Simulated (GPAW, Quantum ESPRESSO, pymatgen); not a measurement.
# ZrV2: a ladder of relaxations against experiment, part 2 of 2

The experiment: a structure determination of ZrV2 (Physics of Metals and Metallography 46 52 1978; from the Crystallography Open Database) gives coordinates of symmetry Fd-3m and, in the standard setting, a = 7.4300 Å; the temperature isn't stated. Of 3 other database entries left by a screen for date, conditions and known doubts (one for each paper, copies merged, outliers from papers on other subjects dropped), 3 agree within 0.3 % on the edges; their volumes differ by -0.4 to +0.8 %. The edges are given to two decimals, so volume errors under about 0.2 % aren't resolved. The runs start from another database entry of the same phase, one of these (a = 7.4500 Å). The calculations give a static lattice, without the thermal and zero-point expansion that the measured cell holds, so a cell somewhat smaller than measured can be the better one. How near does each level of theory come, and at what cost?

Plane-wave DFT relaxations.

So far, conv a (Å): step 2 (PBEsol, the base run (Quantum ESPRESSO, GBRV 1.5 ultrasoft)) 7.26; step 3 (LDA) 7.18; step 4 (vdW-DF-cx) 7.26.

## 6. rVV10

Level of this step: DFT, rVV10, plane waves, GBRV 1.5 ultrasoft potentials, scalar-relativistic, ferromagnetic start, cell and ions relaxed at zero pressure, no thermal or zero-point expansion (Quantum ESPRESSO).

rVV10 joins a stiff exchange to a nonlocal correlation term; it runs on the PBE potentials.

The input, pw.in:

```
&control
  calculation = 'vc-relax'
  pseudo_dir = './'
  outdir = './tmp'
  disk_io = 'none'
  tstress = .true.
  tprnfor = .true.
  forc_conv_thr = 3.89e-04
  etot_conv_thr = 1.0e-4
  nstep = 60
/
&system
  ibrav = 0
  nat = 6
  ntyp = 2
  ecutwfc = 40
  ecutrho = 240
  occupations = 'smearing'
  smearing = 'fd'
  degauss = 0.00367
  input_dft = 'rvv10'
  nspin = 2
  starting_magnetization(2) = 0.40
/
&electrons
  conv_thr = 3.0e-08
  mixing_beta = 0.4
  electron_maxstep = 120
/
&ions
/
&cell
  press_conv_thr = 0.15
/
ATOMIC_SPECIES
  Zr 91.224 zr_pbe_v1.uspp.F.UPF
  V 50.941 v_pbe_v1.4.uspp.F.UPF
CELL_PARAMETERS angstrom
  0.00000000 3.72500000 3.72500000
  3.72500000 0.00000000 3.72500000
  3.72500000 3.72500000 0.00000000
ATOMIC_POSITIONS crystal
  Zr 0.00000000 0.00000000 0.00000000
  Zr 0.25000000 0.25000000 0.25000000
  V 0.62500000 0.62500000 0.62500000
  V 0.12500000 0.62500000 0.62500000
  V 0.62500000 0.62500000 0.12500000
  V 0.62500000 0.12500000 0.62500000
K_POINTS automatic
  8 8 8 0 0 0
```

Launch:

```sh
$ OMP_NUM_THREADS=1 mpirun -n 8 pw.x -nk 8 -in pw.in > pw.x.log
```

What it wrote:

```text
[banner, memory and clock lines left out]
Program PWSCF v.7.5 starts

          URL

     IMPORTANT: XC functional enforced from input :
     Exchange-correlation= RVV10
                           (   1   4  13   4  26   0   0)
     Any further DFT definition will be discarded
     Please, verify this is what you really want

     Message from routine setup:
[...]
Computing stress (Cartesian axis) and pressure

     negative rho (up, down):  6.560E-02 6.560E-02
          total   stress  (Ry/bohr**3)                   (kbar)     P=       -0.04
[...]
0.00000000  -0.00000029   0.00000000            0.00       -0.04        0.00
   0.00000000   0.00000000  -0.00000029            0.00        0.00       -0.04

     Message from routine punch:
     Nothing written, as per user request (disk_io='none')

     [... timings left out ...]
[key lines of the parts left out:]
!    total energy              =    -779.27621152 Ry
total magnetization       =    -0.00 Bohr mag/cell
the Fermi energy is    15.1933 ev
convergence has been achieved in  18 iterations
```

It took 3.6 min on 8 MPI ranks of Arm Neoverse V2, shared host; peak memory 2 GiB.

Conventional cell: a = 7.3780 Å (-0.70 %); volume 16.734 Å³ an atom; the starting moments died out.

rVV10: volume error -2.1 %, against -6.9 % for PBEsol; the edges move by 1.68 % at most.

## 7. rev-vdW-DF2

rev-vdW-DF2 pairs the second vdW-DF kernel with a softer exchange; it runs on the PBE potentials.

Edit pw.in of step 6 so:

```diff
@@ -20,3 +20,3 @@
   degauss = 0.00367
-  input_dft = 'rvv10'
+  input_dft = 'vdw-df2-b86r'
   nspin = 2
```

What it wrote:

```text
[banner, memory and clock lines left out]
Program PWSCF v.7.5 starts

          URL

     IMPORTANT: XC functional enforced from input :
     Exchange-correlation= VDW-DF2-B86R
                           (   1   4  26   0   2   0   0)
     Any further DFT definition will be discarded
     Please, verify this is what you really want

     Message from routine setup:
[...]
[... timings left out ...]
Note: The following floating-point exceptions are signalling: IEEE_UNDERFLOW_FLAG
Note: The following floating-point exceptions are signalling: IEEE_UNDERFLOW_FLAG
Note: The following floating-point exceptions are signalling: IEEE_UNDERFLOW_FLAG
[...]
Note: The following floating-point exceptions are signalling: IEEE_UNDERFLOW_FLAG
Note: The following floating-point exceptions are signalling: IEEE_UNDERFLOW_FLAG
[key lines of the parts left out:]
!    total energy              =    -778.81827642 Ry
total magnetization       =     0.00 Bohr mag/cell
the Fermi energy is    15.6847 ev
convergence has been achieved in  18 iterations
```

Elapsed: 4 min, on 8 MPI ranks; peak memory 2.2 GiB; 32 min of CPU time.

Conventional cell: a = 7.2963 Å (-1.80 %); volume 16.184 Å³ an atom; the starting moments died out.

rev-vdW-DF2: volume error -5.3 %, against -6.9 % for PBEsol; the edges move by 0.56 % at most.

## 8. LDA (GPAW)

Another program, GPAW, with other potentials tests how much of the LDA result belongs to the implementation.

An ASE script drives it: GPAW 26.7.0, plane waves to 700 eV, k-mesh 8×8×8, Fermi–Dirac 0.05 eV, symmetry fixed, BFGS on atoms and cell to 0.01 eV/Å.

Launch:

```sh
$ OMP_NUM_THREADS=1 mpirun -n 8 gpaw python run.py > run.log
```

What it wrote:

```text
Step     Time          Energy          fmax
BFGS:    0 --:--:--      -53.924924        1.529744
BFGS:    1 --:--:--      -54.020560        1.390690
BFGS:    2 --:--:--      -54.442687        0.022209
BFGS:    3 --:--:--      -54.442797        0.001957
converged: True
cell: [ 5.07938  5.07938  5.07938 60.      60.      60.     ]
pressure (GPa): -0.020
```

Hardware: 8 MPI ranks.

Conventional cell: a = 7.1833 Å (-3.32 %); volume 15.444 Å³ an atom; the starting moments died out.

LDA (GPAW): volume error -9.6 %, against -9.7 % for LDA; the edges move by 0.04 % at most.

## 9. PBEsol-D3(BJ)

Semilocal functionals miss long-range dispersion, so an attractive term is added, which should shrink the cell.

Edit pw.in of step 7 so:

```diff
@@ -20,3 +20,5 @@
   degauss = 0.00367
-  input_dft = 'vdw-df2-b86r'
+  vdw_corr = 'dft-d3'
+  dftd3_version = 4
+  dftd3_threebody = .false.
   nspin = 2
@@ -35,4 +37,4 @@
 ATOMIC_SPECIES
-  Zr 91.224 zr_pbe_v1.uspp.F.UPF
-  V 50.941 v_pbe_v1.4.uspp.F.UPF
+  Zr 91.224 zr_pbesol_v1.uspp.F.UPF
+  V 50.941 v_pbesol_v1.4.uspp.F.UPF
 CELL_PARAMETERS angstrom
```

Launch:

```sh
$ OMP_NUM_THREADS=1 mpirun -n 8 pw.x -nk 8 -in pw.in > pw.x.log
```

What it wrote:

```text
[banner, memory and clock lines left out]
Program PWSCF v.7.5 starts

          URL

     Message from routine setup:
     using ibrav=0 with symmetry is DISCOURAGED, use correct ibrav instead

     G-vector sticks info

     bravais-lattice index     =            0
     lattice parameter (alat)  =       9.9550  a.u.
     unit-cell volume          =     697.5983 (a.u.)^3
     number of atoms/cell      =            6
[...]
[... timings left out ...]
Note: The following floating-point exceptions are signalling: IEEE_UNDERFLOW_FLAG
Note: The following floating-point exceptions are signalling: IEEE_UNDERFLOW_FLAG
Note: The following floating-point exceptions are signalling: IEEE_UNDERFLOW_FLAG
[...]
Note: The following floating-point exceptions are signalling: IEEE_UNDERFLOW_FLAG
Note: The following floating-point exceptions are signalling: IEEE_UNDERFLOW_FLAG
[key lines of the parts left out:]
!    total energy              =    -778.46637471 Ry
total magnetization       =    -0.00 Bohr mag/cell
the Fermi energy is    16.7818 ev
convergence has been achieved in  14 iterations
```

The job ended after 3.4 min (8 MPI ranks; peak memory 1.2 GiB).

Conventional cell: a = 7.1496 Å (-3.77 %); volume 15.228 Å³ an atom; the starting moments died out.

PBEsol-D3(BJ): volume error -10.9 %, against -6.9 % for PBEsol; the edges move by 1.47 % at most.

## 10. All runs together

```
          run  Δa (%)  ΔV (%)  wall time
       PBEsol   -2.34    -6.9    3.8 min
          LDA   -3.36    -9.7      3 min
    vdW-DF-cx   -2.24    -6.6    4.4 min
        rVV10   -0.70    -2.1    3.6 min
  rev-vdW-DF2   -1.80    -5.3      4 min
   LDA (GPAW)   -3.32    -9.6          –
PBEsol-D3(BJ)   -3.77   -10.9    3.4 min
```

Quantum ESPRESSO times are on 8 MPI ranks of Arm Neoverse V2, shared host.

## 11. What came out

```yaml
measured_volume: 17.091 Å³ an atom
range_over_the_levels_shown_base_settings: -10.9 to -2.1 %
a_rvv10: 7.3780 Å (measured 7.4300 Å)
```

In words: Among the levels shown here at base settings, second runs of a level in another program or with other potentials apart, nearest the measured volume is rVV10 (-2.1 %) and furthest PBEsol-D3(BJ) (-10.9 %). Thermal and zero-point motion add to the measured volume, from a few tenths of a percent in stiff or open networks to a few percent in soft salts, soft metals and crystals of the lightest elements, and a static lattice lacks it, so the fair target lies somewhat below the measured value, by an amount that wasn't calculated. The other entries differ from the reference by up to 0.8 % in volume. The order among levels that lie close together is therefore not settled, and convergence was looked at for the base level at most. PBEsol adds 2.9 points of volume to LDA, and both lie below the measurement. Dispersion changes the volume by -4.0 points in PBEsol-D3(BJ). LDA (GPAW) lands +0.1 points from the LDA run in Quantum ESPRESSO; its own cutoff and mesh weren't tested. Among the Quantum ESPRESSO levels shown, wall times run from 3 min (LDA) to 4.4 min (vdW-DF-cx); they depend on the number of relaxation steps and on a shared host as well as on the functional. The series held 8 more runs that this account leaves out, of which 1 used unsound settings on purpose and 1 other didn't finish. Their results may lie outside the ranges given here.

[Logs are printed without paths, hosts, clocks, repeated set-up lines and the standing remarks that a program may print on its own settings, such as how far it seeks lower states.]

[Hosts, paths, dates, database ids (printed as entryN), source tags and the programs' standing remarks are cut or masked in the printed files.]

[Quantum ESPRESSO's closing line is left out.]
